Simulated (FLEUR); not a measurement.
## Magnetic state of CoTe from several starts

The structure is hexagonal, space group P6_3/mmc (No. 194). The conventional cell has a = 3.886 Å, b = 3.886 Å, c = 5.360 Å, α = 90.00°, β = 90.00°, γ = 120.00°. Nearest to Co lie 6 Te at 2.61 Å and 2 Co at 2.68 Å. Nearest to Te lie 6 Co at 2.61 Å. Farther neighbours and most contacts between anions are not listed.

```xyz
4
Lattice="3.8860 0.0000 0.0000 -1.9430 3.3654 0.0000 0.0000 0.0000 5.3600" Properties=species:S:1:pos:R:3 pbc="T T T"
Co    0.0000    0.0000    0.0000
Co    0.0000    0.0000    2.6800
Te    0.0000    2.2436    1.3400
Te    1.9430    1.1218    4.0200
```

```
method                   : PBEsol with U = 3.5 eV on Co d; all-electron FLAPW, Dirac cores, scalar-relativistic bands
program                  : FLEUR MaX-R8.1
settings of one run      : kmax 3.6 1/bohr, gmax 10.8 1/bohr, muffin tin radii Co: 2.41, Te: 2.41 bohr, lmax Co: [10, 8], Te: [10, 8], hist occupations, smearing width 0.08 eV, mixer Anderson, mixing 0.05, max iterations 130, stop 0.0001 me/bohr³, collinear spin, 6×6×6 k-mesh, double counting FLL, mesh matched on, starting moments 3 3 0 0 μB
cost                     : 3 runs, 30 min in all on 4 MPI ranks of Intel Xeon 6975P-C (Granite Rapids), shared host (the runs of this entry)
notes                    : The database entry behind the starting cell differs from later determinations by our own check (0.1 to 0.3 % short, probably kX units). The run is spin-polarised, with a total moment of 2.39 μB a cell. This is the lowest of 3 finished starts, no proof of the ground state.
lowest state found       : ferromagnetic (initial ferro ++)
largest site spin moment : 1.40 μB
next finished state      : antiferromagnetic, 2.05 meV a seeded atom higher
```

The lowest state found is ferromagnetic, reached from the start ferro ++, with moments up to 1.40 μB. The two lowest states lie so close that the mesh, the functional or spin–orbit coupling could swap them.

[Logs and program files are shortened in this print: banners, set-up blocks, solver, clock and traceback lines can be left out without a mark of their own.]

[Logs are printed without paths, hosts, clocks, repeated set-up lines and the standing remarks that a program may print on its own settings, such as how far it seeks lower states.]

[Hosts, paths, dates, database ids (printed as entryN), source tags and the programs' standing remarks are cut or masked in the printed files.]

[Where a cell is said to come from a database of computed structures, the database is the Materials Project.]
